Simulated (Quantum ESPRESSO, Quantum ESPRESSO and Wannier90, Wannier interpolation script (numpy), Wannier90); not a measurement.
**Turning the moments of TaRu**

Aim: see how the Hall vector of TaRu follows the direction of the moments.

Method: PBE, plane waves, spinors with spin–orbit coupling; Wannier interpolation, in Quantum ESPRESSO and Wannier90.

## (1) The structure

It takes space group Pm-3m (No. 221, cubic). Conventional cell: a = 3.187 Å, b = 3.187 Å, c = 3.187 Å, α = 90.00°, β = 90.00°, γ = 90.00°. Nearest to Ta lie 8 Ru at 2.76 Å. Nearest to Ru lie 8 Ta at 2.76 Å. Farther neighbours are not listed.

Structure file:

```cif
data_structure
_symmetry_space_group_name_H-M 'P 1'
_symmetry_Int_Tables_number 1
_cell_length_a 3.1870
_cell_length_b 3.1870
_cell_length_c 3.1870
_cell_angle_alpha 90.000
_cell_angle_beta 90.000
_cell_angle_gamma 90.000
_cell_volume 32.37
loop_
_atom_site_label
_atom_site_type_symbol
_atom_site_fract_x
_atom_site_fract_y
_atom_site_fract_z
_atom_site_occupancy
Ta1 Ta 0.50000 0.50000 0.50000 1
Ru2 Ru 0.00000 0.00000 0.00000 1
```

The cell is taken from the Crystallography Open Database. 

## (2) SCF on spinors, Quantum ESPRESSO

Without spin–orbit coupling the anomalous Hall conductivity of a collinear magnet vanishes, so the run uses two-component states. It also sets the energy scale for the windows of the Wannier step. With the coupling on, the direction of the moments lowers the symmetry and decides which components may be finite.

Starting order: parallel moments, majority spin along (0.00, 0.00, 1.00).

Contents of scf.in:

```
&control
  calculation = 'scf', prefix = 'w', outdir = './tmp', pseudo_dir = './pseudo'
/
&system
  ibrav = 0, nat = 2, ntyp = 2
  ecutwfc = 71
  occupations = 'smearing', smearing = 'fd', degauss = 0.003675
  nbnd = 55
  noncolin = .true., lspinorb = .true.
  starting_magnetization(2) = 0.141, angle1(2) = 0.0000, angle2(2) = 0.0000
/
&electrons
  conv_thr = 1e-09, mixing_beta = 0.4, mixing_mode = 'plain', electron_maxstep = 100
/
CELL_PARAMETERS angstrom
 3.18700000 0.00000000 0.00000000
 0.00000000 3.18700000 0.00000000
 0.00000000 0.00000000 3.18700000
ATOMIC_SPECIES
 Ta 1.0 Ta.upf
 Ru 1.0 Ru.upf
ATOMIC_POSITIONS crystal
 Ta 0.50000000 0.50000000 0.50000000
 Ru 0.00000000 0.00000000 0.00000000
K_POINTS automatic
 7 7 7 0 0 0
```

Run with:

```sh
$ OMP_NUM_THREADS=1 mpirun -n 4 pw.x -nk 4 -in scf.in > scf.out
```

The log of the run:

```text
[excerpt: banner, timings and solver notes left out]
Program PWSCF v.7.5 starts
     bravais-lattice index     =            0
     lattice parameter (alat)  =       6.0226  a.u.
     unit-cell volume          =     218.4453 (a.u.)^3
     number of atoms/cell      =            2
     number of atomic types    =            2
     number of electrons       =        29.00
     number of Kohn-Sham states=           55
[...]
Called by *egterg:
     Called by h_psi:
                                        0.00s GPU  (     588 calls)
     General routines
     Parallel routines
=------------------------------------------------------------------------------=
   JOB DONE.
=------------------------------------------------------------------------------=
=------------------------------------------------------------------------------=
   JOB DONE.
=------------------------------------------------------------------------------=
[key lines of the parts left out:]
total magnetization       =     0.00     0.00     0.00 Bohr mag/cell
!    total energy              =    -332.66535396 Ry
the Fermi energy is    21.0687 ev
convergence has been achieved in  16 iterations
```

Wall time 2 min (4 MPI ranks of Arm Neoverse N1, shared host).

Read from the output:

```
Fermi energy           : 21.07 eV
magnetization          : 0, 0, 0 μB
absolute magnetization : 0 μB
```

The moments are lost.

## (3) Non-self-consistent run

This interface needs every point of a uniform mesh, without symmetry, and many empty states for the outer window.

Contents of nscf.in:

```
&control
  calculation = 'nscf', prefix = 'w', outdir = './tmp', pseudo_dir = './pseudo', verbosity = 'low'
/
&system
  ibrav = 0, nat = 2, ntyp = 2
  ecutwfc = 71
  occupations = 'smearing', smearing = 'fd', degauss = 0.003675
  nbnd = 90
  noncolin = .true., lspinorb = .true.
  starting_magnetization(2) = 0.141, angle1(2) = 0.0000, angle2(2) = 0.0000
  nosym = .true., noinv = .true.
/
&electrons
  conv_thr = 1e-09, mixing_beta = 0.4, mixing_mode = 'plain', electron_maxstep = 100, diago_full_acc = .true.
/
CELL_PARAMETERS angstrom
 3.18700000 0.00000000 0.00000000
 0.00000000 3.18700000 0.00000000
 0.00000000 0.00000000 3.18700000
ATOMIC_SPECIES
 Ta 1.0 Ta.upf
 Ru 1.0 Ru.upf
ATOMIC_POSITIONS crystal
 Ta 0.50000000 0.50000000 0.50000000
 Ru 0.00000000 0.00000000 0.00000000
K_POINTS crystal
64
 0.0000000000 0.0000000000 0.0000000000 0.01562500
 0.0000000000 0.0000000000 0.2500000000 0.01562500
 0.0000000000 0.0000000000 0.5000000000 0.01562500
 ... (the rest of the uniform mesh)
```

Run with:

```sh
$ OMP_NUM_THREADS=1 mpirun -n 4 pw.x -nk 4 -in nscf.in > nscf.out
```

The log of the run:

```text
[excerpt: banner, timings and solver notes left out]
[banner, memory and clock lines left out]
     bravais-lattice index     =            0
     lattice parameter (alat)  =       6.0226  a.u.
     unit-cell volume          =     218.4453 (a.u.)^3
     number of atoms/cell      =            2
     number of atomic types    =            2
     number of electrons       =        29.00
     number of Kohn-Sham states=           90
     kinetic-energy cutoff     =      71.0000  Ry
     charge density cutoff     =     284.0000  Ry
[...]
41.5434  41.5434  47.7563  47.7563  47.9598  47.9598  47.9883  47.9883
    50.0749  50.0750  50.4200  50.4201  50.6054  50.6055  50.9593  50.9593
    54.4513  54.4513  54.4834  54.4834  59.1678  59.1678  59.2542  59.2542
    59.3543  59.3543  62.0871  62.0871  62.5372  62.5372  63.7578  63.7578
    64.0322  64.0322
     the Fermi energy is    21.0137 ev
     (compare with:    21.0687 eV, computed in scf)
     XML data file, pseudopotentials, collected wavefunctions
                                        0.00s GPU  (     637 calls)
                                        0.00s GPU  (     637 calls)
```

Run time: 3.3 min. Hardware: 4 MPI ranks; 13 min of CPU time.

## (4) Overlaps, projections and spin matrices

Overlaps between neighbouring points give spreads and the position operator; the spin matrices serve the spin current.

Contents of pw2wan.in:

```
&inputpp
  outdir = './tmp', prefix = 'w', seedname = 'w'
  write_mmn = .true., write_amn = .true., write_spn = .true., spn_formatted = .true.
/
```

Run with:

```sh
$ OMP_NUM_THREADS=1 mpirun -n 4 pw2wannier90.x -in pw2wan.in > pw2wannier90.out
```

The log of the run:

```text
[excerpt: banner, timings and solver notes left out]
[banner, memory and clock lines left out]
     Reading nscf_save data
     ./tmp/w.save/
     IMPORTANT: XC functional enforced from input :
     Exchange-correlation= PBE
                           (   1   4   3   4   0   0   0)
     Any further DFT definition will be discarded
     Please, verify this is what you really want
     Reading collected, re-writing distributed wavefunctions
      Spin CASE ( non-collinear )
  Wannier mode is: standalone
  -----------------
  *** Reading nnkp
  -----------------
[...]
0.500000    0.500000    0.500000  1  1  1    1.000000
[... cut ...]
  *** Compute  A projections
  Number of local k points =       64
  AMN calculated
  ---------------
  *** Compute  M
  ---------------
  Number of local k points =       64
  MMN calculated
  ------------------
  *** Compute  Spin
  ------------------
  Number of local k points =       64
  SPIN calculated
  *** Orbital terms are not computed
  *** SHC terms are not computed
  ----------------
  *** Write bands
  ----------------
  *** Plot info is not printed
  *** Parity info is not printed
  ------------
  *** Stop pp
  ------------
     Internal routines:
     Internal routines:
```

It took 35 s on 4 MPI ranks.

## (5) Wannier90

Wannier90 first disentangles the subspace, then fixes the gauge.

Contents of w.win:

```
num_wann = 36
num_bands = 74
exclude_bands = 1-16
dis_win_max = 62.74
dis_froz_max = 24.07
dis_num_iter = 200
dis_conv_tol = 1e-7
dis_mix_ratio = 0.8
num_iter = 200
conv_tol = 1e-6
conv_window = 4
num_print_cycles = 50
guiding_centres = true
spinors = true
spn_formatted = true
write_u_matrices = true
begin projections
f=0.500000,0.500000,0.500000:s;p;d
f=0.000000,0.000000,0.000000:s;p;d
end projections
begin unit_cell_cart
ang
 3.18700000 0.00000000 0.00000000
 0.00000000 3.18700000 0.00000000
 0.00000000 0.00000000 3.18700000
end unit_cell_cart
begin atoms_frac
Ta 0.50000000 0.50000000 0.50000000
Ru 0.00000000 0.00000000 0.00000000
end atoms_frac
mp_grid = 4 4 4
begin kpoints
 0.0000000000 0.0000000000 0.0000000000
 0.0000000000 0.0000000000 0.2500000000
 0.0000000000 0.0000000000 0.5000000000
 ... (the rest of the uniform mesh)
end kpoints
```

Run with:

```sh
$ OMP_NUM_THREADS=1 mpirun -n 4 wannier90.x w > wannier90.out
```

The log of the run:

```text
[excerpt: banners, tables of k-points and intermediate centres left out]
                                    SYSTEM
                                    ------
                              Lattice Vectors (Ang)
                    a_1     3.187000   0.000000   0.000000
                    a_2     0.000000   3.187000   0.000000
                    a_3     0.000000   0.000000   3.187000
                   Unit Cell Volume:      32.37026  (Ang^3)
                        Reciprocal-Space Vectors (Ang^-1)
                    b_1     1.971505   0.000000   0.000000
[...]
 All done: wannier90 exiting
```

This step gave:

```
gauge-invariant spread : 31.41 Å²
diagonal spread        : 0.002033 Å²
off-diagonal spread    : 6.026 Å²
total spread           : 37.44 Å²
```

Interpolated by postw90 (geninterp) along a path through the zone, the model misses the run's bands near the Fermi energy by 40 meV r.m.s. (190 meV at most).

## (6) Interpolation on dense meshes

The spin Berry curvature peaks sharply where spin–orbit coupling splits states near the Fermi energy, so the sum is repeated on finer meshes, and a temperature smooths the occupation step.

A script takes Wannier90's subspace and gauge as they are, with no iterations of its own, and reads the exact spin matrices. Pairs of states closer than 0.02 eV are damped in the spin and orbital sums (the key broadening serves the optics alone). Meshes are rounded to multiples of the Wannier mesh, and the results are averaged over the point group, which imposes its zeros and equalities. The key l_leaves_out drops the listed p shells from the orbital operator. Vectors are given as (σ_yz, σ_zx, σ_xy). The axis is that of the majority spin, which the programs print as a positive magnetization (up less down electrons); the magnetic moment of electrons points against their spin, so papers that count along it give the other sign.

Contents of berry.in:

```
seed = w
model = wannier90
reduce_mesh = true
fermi_energy = 21.06867
temperature = 200
threads = 4
electrons = 13
meshes = 32 32 32  64 64 64  100 100 100
outer_window = 12.1 62.74
frozen_window = 12.1 24.07
l_leaves_out = 2 5  # p shells of the metals
broadening = 0.1
```

Run with:

```sh
$ python berry.py berry.in
```

The log of the run:

```text
Wannier interpolation of Berry-phase quantities

 bands 74, functions 36, k-points 64 (4 4 4), neighbours 6
 states in the outer window: 66 to 72; frozen: 16 to 22
 subspace: Omega_I = 31.4144 A^2 [...]; least singular value of the projections 5.34e-02; [...]; share on the trial orbitals 0.9746
 total spread 37.4429 A^2
   n      centre (A)                     spread (A^2)
   1    2.4680    1.5935    1.5935     1.1336
   2    1.5935    2.4680    1.5935     1.1336
   3    1.5935    1.5935    0.7190     1.1336
   4    1.5935    1.5935    2.4680     1.1336
   5    0.7190    1.5935    1.5935     1.1336
   6    2.4680    1.5935    1.5935     1.1336
[...]
sums are averaged over 96 operations of the point group (48 with time reversal)
 Fermi level of the model for 13 electrons at 200 K: 21.0843 eV (+16 meV from the typed one)
 model ready after 12 s

 anomalous Hall conductivity at the Fermi level (S/cm)
   mesh            T = 0: yz          zx          xy    |  T: yz          zx          xy       seconds   points summed
   32   32   32          0.0         0.0         0.0  |         0.0         0.0         0.0      48.8     32768
   64   64   64          0.0         0.0         0.0  |         0.0         0.0         0.0      15.3     10560
  100  100  100          0.0         0.0         0.0  |         0.0         0.0         0.0      41.0     29120
 mesh 32 32 32: spin Hall z:xy x:yz y:zx     737.5     737.5     737.5; orbital    2121.2    2121.2    2121.2; Nernst   0.000   0.000   0.000
 mesh 64 64 64: spin Hall z:xy x:yz y:zx     743.0     743.0     743.0; orbital    2126.4    2126.4    2126.4; Nernst   0.000   0.000   0.000
 mesh 100 100 100: spin Hall z:xy x:yz y:zx     713.8     713.8     713.8; orbital    2146.5    2146.5    2146.5; Nernst   0.000   0.000   0.000
 largest part removed by the averaging on the shifted mesh 32 32 32 (noise of model and mesh): ahc 1, shc 34, ohc 198

 at the Fermi level, T = 200 K: states below 13.000, density of states 3.796 /eV a cell
[...]
plasma energies xx yy zz (eV):    5.739    5.739    5.739
[...]
spin Hall conductivity ((hbar/e) S/cm); rows current, columns field
   x         0.0        0.0        0.0
             0.0        0.0      713.8
             0.0     -713.8        0.0
   y         0.0        0.0     -713.8
             0.0        0.0        0.0
           713.8        0.0        0.0
   z         0.0      713.8        0.0
          -713.8        0.0        0.0
             0.0        0.0        0.0
 orbital (atom-centred) Hall conductivity ((hbar/e) S/cm); rows current, columns field
   x         0.0        0.0        0.0
             0.0        0.0     2146.5
             0.0    -2146.5        0.0
   y         0.0        0.0    -2146.5
             0.0        0.0        0.0
          2146.5        0.0        0.0
   z         0.0     2146.5        0.0
         -2146.5        0.0        0.0
             0.0        0.0        0.0
[...]
done after 117 s
```

It took 2 min on 4 threads; peak memory 0.45 GiB.

The model follows the run's bands within 1.5 eV of the Fermi energy to 40 meV r.m.s. and 190 meV at worst, inside the 50 and 400 meV that were set as limits.

On the meshes from coarse to fine the spin Hall component z:xy at 200 K reads 738, 743 and 714 (hbar/e) S/cm. The last step changes it by about 4 %.

T = 200 K, mesh [100, 100, 100]. Spin Hall conductivity, z:xy = x:yz = y:zx against shift of the Fermi energy, zero at the neutral filling:

```csv
shift of the Fermi energy (eV),"spin Hall conductivity, z:xy = x:yz = y:zx ((hbar/e) S/cm)"
-1.50,89.9
-1.40,77.8
-1.35,76.8
-1.25,78.1
-1.20,79.4
-1.10,82.5
-1.00,86.2
-0.95,88.1
-0.85,92.4
-0.75,97.7
-0.70,101
-0.60,109
-0.55,115
-0.45,134
-0.35,180
-0.30,221
-0.20,384
-0.10,703
-0.05,808
0.00,714
0.05,622
0.10,628
0.20,675
0.30,583
0.35,509
0.45,222
0.55,-54
0.60,-179
0.70,-219
0.75,-124
0.85,227
0.95,500
1.00,435
1.10,76.6
1.20,-200
1.25,-361
1.35,-574
1.40,-628
1.50,-620
```

(Continued in part 2 of 2.)

[Logs and program files are shortened in this print: banners, set-up blocks, solver, clock and traceback lines can be left out without a mark of their own.]

[Logs are printed without paths, hosts, clocks, repeated set-up lines and the standing remarks that a program may print on its own settings, such as how far it seeks lower states.]

[Hosts, paths, dates, database ids (printed as entryN), source tags and the programs' standing remarks are cut or masked in the printed files.]

[Where a cell is said to come from a database of computed structures, the database is the Materials Project.]

[Lattice constants of own cells that a recipe calls measured were typed without a cited source.]
